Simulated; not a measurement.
# Phonons of MgF2 (Sellaite, P4_2/mnm) against volume, part 2 of 3

Aim: how do the optical modes of MgF2 (Sellaite, P4_2/mnm) move with volume?

DFT LDA, scalar-relativistic, plane waves, PAW; PAW set soft_1.

So far. Step 3 (Tight relaxation): The largest force component left is 0.35 meV/Å and the pressure is -0.007 GPa, within the tolerances set. The cell now holds 10.43 Å³/atom.

### Step 4. Modes at rest

The modes at rest are the reference of the series, and the response to a field gives the dielectric tensor and the Born charges.

input.yaml reads:

```yaml
crystal:
  lattice:
    - [4.5569928734, 0.0, 0.0]
    - [0.0, 4.5569928734, 0.0]
    - [0.0, 0.0, 3.013657839]
  atoms:
    - { symbol: F, position: [0.3029935299, 0.3029935299, 0.0] }
    - { symbol: F, position: [0.1970064701, 0.8029935299, 0.5] }
    - { symbol: F, position: [0.6970064701, 0.6970064701, 0.0] }
    - { symbol: F, position: [0.8029935299, 0.1970064701, 0.5] }
    - { symbol: Mg, position: [0.0, 0.0, 0.0] }
    - { symbol: Mg, position: [0.5, 0.5, 0.5] }
kpoints:
  mp_grid: { grid: [8, 8, 8] }
hamiltonian:
  xc: lda
  pseudopotentials: { kind: paw, paw: { folder: soft_1 }, xc_functional: pbe }
scf:
  occupations: { method: fixed }
output:
  eigenvalues: true
phonons:
  method: dfpt
  dielectric: true
  rigid_motions: translations
  raman: true
```

The run is started by

```sh
$ dft run input.yaml --threads 4 --pin off --max-ram 16384MiB --backend cpu --events-out ev --progress --plain --runs-dir out
```

Numbers of over 12 decimals in the logs are rounded to 6 here.

Log:

```text
[...]
Crystal: 6 atoms, lattice volume = 62.582 Å³
Basis set: ecut = 420 eV, 1203 PW (Γ), exchange–correlation on 64×64×48 points (8 copies of the dense FFT grid, shifted against one another)
Bands: 30, of which v1, the nominal top of the filled ones, is band 24 counted from 1 (23 counted from 0)
Symmetry: 16 space group operations
k-points: 260 of 512 (irreducible under 1 space group operation, time reversal used)
[...]
SCF iter   1: F=—  HF=-6990.980783 eV  |F-HF|=—  |Δ(HF+E_count)|=         —  Δρ=1.18e-1  dr2=5.95e0  ethr=3.10e-3  ⟨swp⟩=4.9  Hψ=31779  notcnv=0  defer=991
[...]
SCF iter  10: F=-6988.673557 eV  HF=-6988.673557 eV  |F-HF|=2.73e-12  |Δ(HF+E_count)|=  1.91e-11  Δρ=6.85e-8  dr2=1.58e-12  ethr=1.00e-12  ⟨swp⟩=11.9  Hψ=48607  notcnv=0
SCF 1 converged in 10 iterations: F = -6988.673557 eV  dr2 = 1.58e-12
[...]
DFPT response loops at Γ: preconditioner auto → none (the input reference at scf.mixing.eps_inf says where Resta's filter doesn't serve); β = 0.50; Broyden in place of MSR1
── the response to a field inside a basis, on 8×8×8 k-points: an SCF that follows is theirs, and a resumed run solves both again ──
Bands: 25, of which v1, the nominal top of the filled ones, is band 24 counted from 1 (23 counted from 0)
k-points: 40 of 512
[...]
Eigensolver: Dense (40 Hₖ)
SCF iter   1: F=—  HF=-6988.659589 eV  |F-HF|=—  |Δ(HF+E_count)|=         —  Δρ=6.54e-4  dr2=5.06e-5  ethr=1.00e-1
[...]
SCF iter   6: F=-6988.659566 eV  HF=-6988.659566 eV  |F-HF|=1.82e-12  |Δ(HF+E_count)|=  5.37e-11  Δρ=1.81e-7  dr2=1.96e-11  ethr=1.00e-12
SCF 1 converged in 6 iterations: F = -6988.659566 eV  dr2 = 1.96e-11
[...]
SCF converged after 10 iterations
Free energy (F): -6988.673557 eV
[...]
Internal energy: -6988.673557 eV  (E = F + TS)
E sigma→0 (E₀):  -6988.673557 eV
Fermi energy:    2.405494 eV
[...]
--- Band table (eV; the first three rows and the last of 260) ---
  k-point 0: bands = [... 20 lower, 1.6548, 2.0753, 2.0753, 2.4055, 9.4871, 14.5424, 14.5424, 15.9192, ... 2 higher]
  k-point 1: bands = [... 20 lower, 1.3390, 2.0177, 2.0177, 2.3215, 9.9659, 14.9029, 14.9029, 16.1457, ... 2 higher]
  k-point 2: bands = [... 20 lower, 0.7022, 1.8538, 1.8538, 2.0680, 11.1576, 15.7969, 15.7969, 16.3079, ... 2 higher]
  k-point 259: bands = [... 20 lower, 1.7465, 1.7465, 1.8978, 1.8978, 15.5471, 15.5471, 15.8205, 15.8205, ... 2 higher]
--- Phonons (Γ-DFPT): 4 representative perturbations + reference, on 260 of 512 k-points (Σ response iterations 12) ---
  k mesh reduced under 1 symmetry operation, with k and −k counted as one. Each operation leaves every solved perturbation unchanged. A smaller set is not considered because the run solves the response to a homogeneous field
  ASR residual: 2.481e-5 → 0.000e0 eV/Å²; symmetrization residual: 2.313e-6 eV/Å²
  ASR residual per site (eV/Å²): 1.93e-5 1.93e-5 1.93e-5 1.93e-5 2.48e-5 2.48e-5
  Γ frequencies (cm⁻¹): 0.00 0.00 0.00 74.82 200.73 235.33 235.33 287.29 303.18 303.18 421.86 424.01 424.64 424.64 445.93 477.02 477.02 523.80
  ε∞ (high-frequency dielectric tensor):
        2.045311     0.000000     0.000000
        0.000000     2.045311     0.000000
        0.000000     0.000000     2.083190
  ε⁰ (static dielectric tensor: ions relaxed, cell fixed):
        5.558061     0.000000     0.000000
        0.000000     5.558061     0.000000
        0.000000     0.000000     4.606518
  ε⁰ − ε∞ (ionic part):
        3.512749     0.000000     0.000000
        0.000000     3.512749     0.000000
        0.000000     0.000000     2.523328
  softest optical mode at Γ: 74.82 cm⁻¹; the repairs (sum rule, projections) moved no ω² at Γ by more than (1.00 cm⁻¹)²
  Born effective charges Z* (e; rows j = field, columns β = displacement):
    site 0:
        -0.98117   -0.20358    0.00000
        -0.20358   -0.98117    0.00000
         0.00000    0.00000   -1.02871
    site 1:
        -0.98117    0.20358    0.00000
         0.20358   -0.98117    0.00000
         0.00000    0.00000   -1.02871
    site 2:
        -0.98117   -0.20358    0.00000
        -0.20358   -0.98117    0.00000
         0.00000    0.00000   -1.02871
    site 3:
        -0.98117    0.20358    0.00000
         0.20358   -0.98117    0.00000
         0.00000    0.00000   -1.02871
    site 4:
         1.96234    0.03854    0.00000
         0.03854    1.96234    0.00000
         0.00000    0.00000    2.05741
    site 5:
         1.96234   -0.03854    0.00000
        -0.03854    1.96234    0.00000
         0.00000    0.00000    2.05741
  Z* charge neutrality: 6.106e-5 e pre-enforcement
  k-mesh period / interband length: 24.1 Å / 0.89 Å = 27.23 at k = (0.0000, 0.0000, 0.0000), direct gap 7.082 eV — 14 or more, which is no proof of convergence
  Raman tensors (in the event stream and the table raman_tensors.tsv): an entry may err by 9.6e-4 Å², one of the second-order susceptibility by 1.7e-20 pm/V (basis, points and sum rule); their sum over the sites missed zero by 2.776e-17 Å² ahead of its enforcement
  optical modes at Γ without the LO–TO term, one row a degenerate level:
      ω (cm⁻¹)  modes    IR ((D/Å)²/amu)  static Raman (Å⁴/amu)  depolarisation
         74.82      1             0.0000                 0.0003           0.750
        200.73      1             0.0000                 0.0000               —
        235.33      2             7.2121                 0.0000               —
        287.29      1             0.0000                 0.0000               —
        303.18      2             0.0000                 0.0609           0.750
        421.86      1            13.1763                 0.0000               —
        424.01      1             0.0000                 0.1823           0.035
        424.64      2             0.3947                 0.0000               —
        445.93      1             0.0000                 0.0000               —
        477.02      2            16.7749                 0.0000               —
        523.80      1             0.0000                 0.0001               —
  optical modes at Γ + LO–TO along q̂ = [1.0000, 0.0000, 0.0000]:
      ω (cm⁻¹)  modes    IR ((D/Å)²/amu)  static Raman (Å⁴/amu)  depolarisation
         74.82      1             0.0000                 0.0003           0.750
        200.73      1             0.0000                 0.0000               —
        235.33      1             3.6061                 0.0000               —
        287.29      1             0.0000                 0.0000               —
        291.86      1             0.8011                 0.0000               —
        303.18      2             0.0000                 0.0609           0.750
        421.86      1            13.1763                 0.0000               —
        424.01      1             0.0000                 0.1823           0.035
        424.64      1             0.1973                 0.0000               —
        425.73      1             0.0155                 0.0000               —
        445.93      1             0.0000                 0.0000               —
        477.02      1             8.3874                 0.0000               —
        523.80      1             0.0000                 0.0001               —
        632.42      1            11.3743                 0.0000               —
  optical modes at Γ + LO–TO along q̂ = [0.0000, 1.0000, 0.0000]:
      ω (cm⁻¹)  modes    IR ((D/Å)²/amu)  static Raman (Å⁴/amu)  depolarisation
         74.82      1             0.0000                 0.0003           0.750
        200.73      1             0.0000                 0.0000               —
        235.33      1             3.6061                 0.0000               —
        287.29      1             0.0000                 0.0000               —
        291.86      1             0.8011                 0.0000               —
        303.18      2             0.0000                 0.0609           0.750
        421.86      1            13.1763                 0.0000               —
        424.01      1             0.0000                 0.1823           0.035
        424.64      1             0.1973                 0.0000               —
        425.73      1             0.0155                 0.0000               —
        445.93      1             0.0000                 0.0000               —
        477.02      1             8.3874                 0.0000               —
        523.80      1             0.0000                 0.0001               —
        632.42      1            11.3743                 0.0000               —
  optical modes at Γ + LO–TO along q̂ = [0.0000, 0.0000, 1.0000]:
      ω (cm⁻¹)  modes    IR ((D/Å)²/amu)  static Raman (Å⁴/amu)  depolarisation
         74.82      1             0.0000                 0.0003           0.750
        200.73      1             0.0000                 0.0000               —
        235.33      2             7.2121                 0.0000               —
        287.29      1             0.0000                 0.0000               —
        303.18      2             0.0000                 0.0609           0.750
        424.01      1             0.0000                 0.1823           0.035
        424.64      2             0.3947                 0.0000               —
        445.93      1             0.0000                 0.0000               —
        477.02      2            16.7749                 0.0000               —
        523.80      1             0.0000                 0.0001               —
        627.32      1            13.1763                 0.0000               —
```

Run time: 2 min. Hardware: 4 threads of Intel Xeon 6975P-C (Granite Rapids), shared host; peak memory 2 GiB; 7.6 min of CPU time.

In the SCF lines HF is the Harris–Foulkes energy and dr2 the Hartree energy of the density residual, in eV; the loop may stop once dr2 is under the threshold and the program's other checks hold. Hψ counts applications of the Hamiltonian.

This step gave:

```
sum-rule residual before enforcement                    : 2.48e-5 eV/Å²
miss of the charge sum rule                             : 6.11e-5 e
point group                                             : 4/mmm
highest optical mode at the zone centre (no LO-TO term) : 523.8 cm⁻¹
lowest optical zone-centre mode                         : 74.82 cm⁻¹
mean high-frequency dielectric constant                 : 2.058
largest Born charge (third of the trace)                : 1.994 e
mean static dielectric constant                         : 5.241
top of the zone-centre spectrum with the field          : 632.4 cm⁻¹
```

Without the LO-TO term. Patterns of degenerate modes are one choice out of their space. Modes at Γ, with each element's share of the kinetic energy:

```tsv
mode	frequency (cm⁻¹)	symmetry	F %	Mg %
1	0.0	acoustic	61	39
2	0.0	acoustic	61	39
3	0.0	acoustic	61	39
4	74.8	B1g	100	0
5	200.7	B1u	47	53
6	235.3	Eu	73	27
7	235.3	Eu	73	27
8	287.3	A2g	100	0
9	303.2	Eg	100	0
10	303.2	Eg	100	0
11	421.9	A2u	39	61
12	424.0	A1g	100	0
13	424.6	Eu	1	99
14	424.6	Eu	1	99
15	445.9	B1u	53	47
16	477.0	Eu	65	35
17	477.0	Eu	65	35
18	523.8	B2g	100	0
```

Displacements in mode 4 (74.8 cm⁻¹), the largest set to 1:
```
F1   1.00 -1.00  0.00
F2  -1.00 -1.00  0.00
F3  -1.00  1.00  0.00
F4   1.00  1.00  0.00
Mg5  0.00  0.00  0.00
Mg6  0.00  0.00  0.00
```

Displacements in mode 8 (287.3 cm⁻¹), the largest set to 1:
```
F1   1.00 -1.00  0.00
F2   1.00  1.00  0.00
F3  -1.00  1.00  0.00
F4  -1.00 -1.00  0.00
Mg5  0.00  0.00  0.00
Mg6  0.00  0.00  0.00
```

Optical modes at the zone centre, without and with the macroscopic field of the longitudinal modes; each column is sorted by frequency, so a row need not hold one and the same mode. Modes with and without the field, by row:

```tsv
rank among optical modes	no field (cm⁻¹)	q along (1, 0, 0) (cm⁻¹)	q along (0, 0, 1) (cm⁻¹)
1	74.8	74.8	74.8
2	200.7	200.7	200.7
3	235.3	235.3	235.3
4	235.3	287.3	235.3
5	287.3	291.9	287.3
6	303.2	303.2	303.2
7	303.2	303.2	303.2
8	421.9	421.9	424
9	424	424	424.6
10	424.6	424.6	424.6
11	424.6	425.7	445.9
12	445.9	445.9	477
13	477	477	477
14	477	523.8	523.8
15	523.8	632.4	627.3
```

Born charge (rows field, columns displacement) (e), principal values of the symmetric part by kind of site:

```tsv
atom	atoms with these values	low	middle	high	mean
F1	4	-1.18	-1.03	-0.78	-1.00
Mg5	2	1.92	2.00	2.06	1.99
```

In full for Mg5:

```
1.96 0.04 0.00
0.04 1.96 0.00
0.00 0.00 2.06
```

High-frequency dielectric tensor:

```
2.05 0.00 0.00
0.00 2.05 0.00
0.00 0.00 2.08
```

Static dielectric tensor (ions relaxed, fixed cell):

```
5.56 0.00 0.00
0.00 5.56 0.00
0.00 0.00 4.61
```

Transverse modes. Lines of the infrared spectrum (strongest = 100):

```tsv
position (cm⁻¹)	relative intensity
75	0.0
201	0.0
235	43
287	0.0
303	0.0
422	79
424	0.0
425	2.4
446	0.0
477	100
524	0.0
```

Activity x (w_L - w)^4 (n + 1)/w, 532 nm, 300 K; modes without the macroscopic field alone. Raman lines, with heights relative to the strongest:

```tsv
position (cm⁻¹)	relative intensity
75	2.7
201	0.0
235	0.0
287	0.0
303	54
422	0.0
424	100
425	0.0
446	0.0
477	0.0
524	0.0
```

Before it was imposed, the acoustic sum rule was missed by 2.5e-5 eV/Å² and the charge sum rule by 6.1e-5 e. Small misses are needed for a sound result but don't prove that mesh and cutoff are converged. The lowest optical mode is real, 74.8 cm⁻¹.

### Step 5. Relaxation of a member: 1.06 times the volume at rest

The cell is set to 1.06 times the volume at rest, and shape and atoms relax at that volume.

input.yaml, the sections that differ from step 4:

```yaml
crystal:
  lattice:
    - [4.6522039217, 0.0, 0.0]
    - [0.0, 4.6522039217, 0.0]
    - [0.0, 0.0, 3.0650602814]
  atoms:
    - { symbol: F, position: [0.3037430964, 0.3037430964, 0.0] }
    - { symbol: F, position: [0.1962569036, 0.8037430964, 0.5] }
    - { symbol: F, position: [0.6962569036, 0.6962569036, 0.0] }
    - { symbol: F, position: [0.8037430964, 0.1962569036, 0.5] }
    - { symbol: Mg, position: [0.0, 0.0, 0.0] }
    - { symbol: Mg, position: [0.5, 0.5, 0.5] }
output:
  forces: true
  stress: true
  eigenvalues: true
relax:
  adjacent_minimum: "off"
  f_tol: 0.001
  max_steps: 60
  cell: { stress_tol: 0.01, fix: [volume] }
# kpoints, hamiltonian, scf: as in step 4
# phonons: removed
```

Log:

```text
[...]
Crystal: 6 atoms, lattice volume = 66.337 Å³
Basis set: ecut = 420 eV, 1275 PW (Γ)
Bands: 30, of which v1, the nominal top of the filled ones, is band 24 counted from 1 (23 counted from 0)
Symmetry: 16 space group operations
[...]
k-points: 75 of 512
[...]
cell:  # Å, volume = 66.3371 Å³
    - [4.655619, 0, 0]
    - [0, 4.655619, 0]
    - [0, 0, 3.060565]
  atoms:
    - { symbol: F, position: [0.304189, 0.304189, 0] }
    - { symbol: F, position: [0.195811, 0.804189, 0.5] }
    - { symbol: F, position: [0.695811, 0.695811, 0] }
    - { symbol: F, position: [0.804189, 0.195811, 0.5] }
    - { symbol: Mg, position: [0, 0, 0] }
    - { symbol: Mg, position: [0.5, 0.5, 0.5] }
[key lines of the parts left out:]
SCF converged after 5 iterations
Free energy (F): -6988.603099 eV
Fermi energy:    1.825632 eV
P = ⅓ Tr σ = -5.6884 GPa (-56.884 kbar)
```

Run time: 6.2 s. Hardware: 4 threads; peak memory 0.48 GiB; 23 s of CPU time.

The steps of the relaxation:

```tsv
step	energy less that of the first step (eV)	largest force component (eV/Å)	pressure (GPa)	volume (Å³)
1	0.0000	0.0220	-5.76	66.34
2	-0.0001	0.0174	-5.75	66.34
3	-0.0003	0.0003	-5.69	66.34
4	-0.0003	0.0001	-5.69	66.34
5*	-0.0003	0.0001	-5.69	66.34
6	-0.0003	0.0000	-5.69	66.34
7*	-0.0003	0.0000	-5.69	66.34
```

Relaxation steps marked * repeat the geometry before them on a plane-wave basis chosen anew for their cell, so energy and pressure can jump there.

Forces are held to the 16 operations that the run works with; a distortion that breaks them can't arise in this run.

```tsv
conventional cell, symmetrised	before	after	change
a (Å)	4.652	4.656	+0.1 %
b (Å)	4.652	4.656	+0.1 %
c (Å)	3.065	3.061	-0.1 %
volume (Å³/atom)	11.06	11.06	-0.0 %
```

This step gave:

| Property | Result |
| --- | --- |
| pressure | -5.688 GPa |
| gap on the k-mesh | 6.689 eV |
| volume per atom | 11.06 Å³ |

The largest force component left is 0.0036 meV/Å, at a pressure of -5.69 GPa.

(Part 2 of 3 ends here.)

[Logs are printed without paths, hosts, clocks, repeated set-up lines and the standing remarks that a program may print on its own settings, such as how far it seeks lower states.]

[Hosts, paths, dates, database ids (printed as entryN), source tags and the programs' standing remarks are cut or masked in the printed files.]
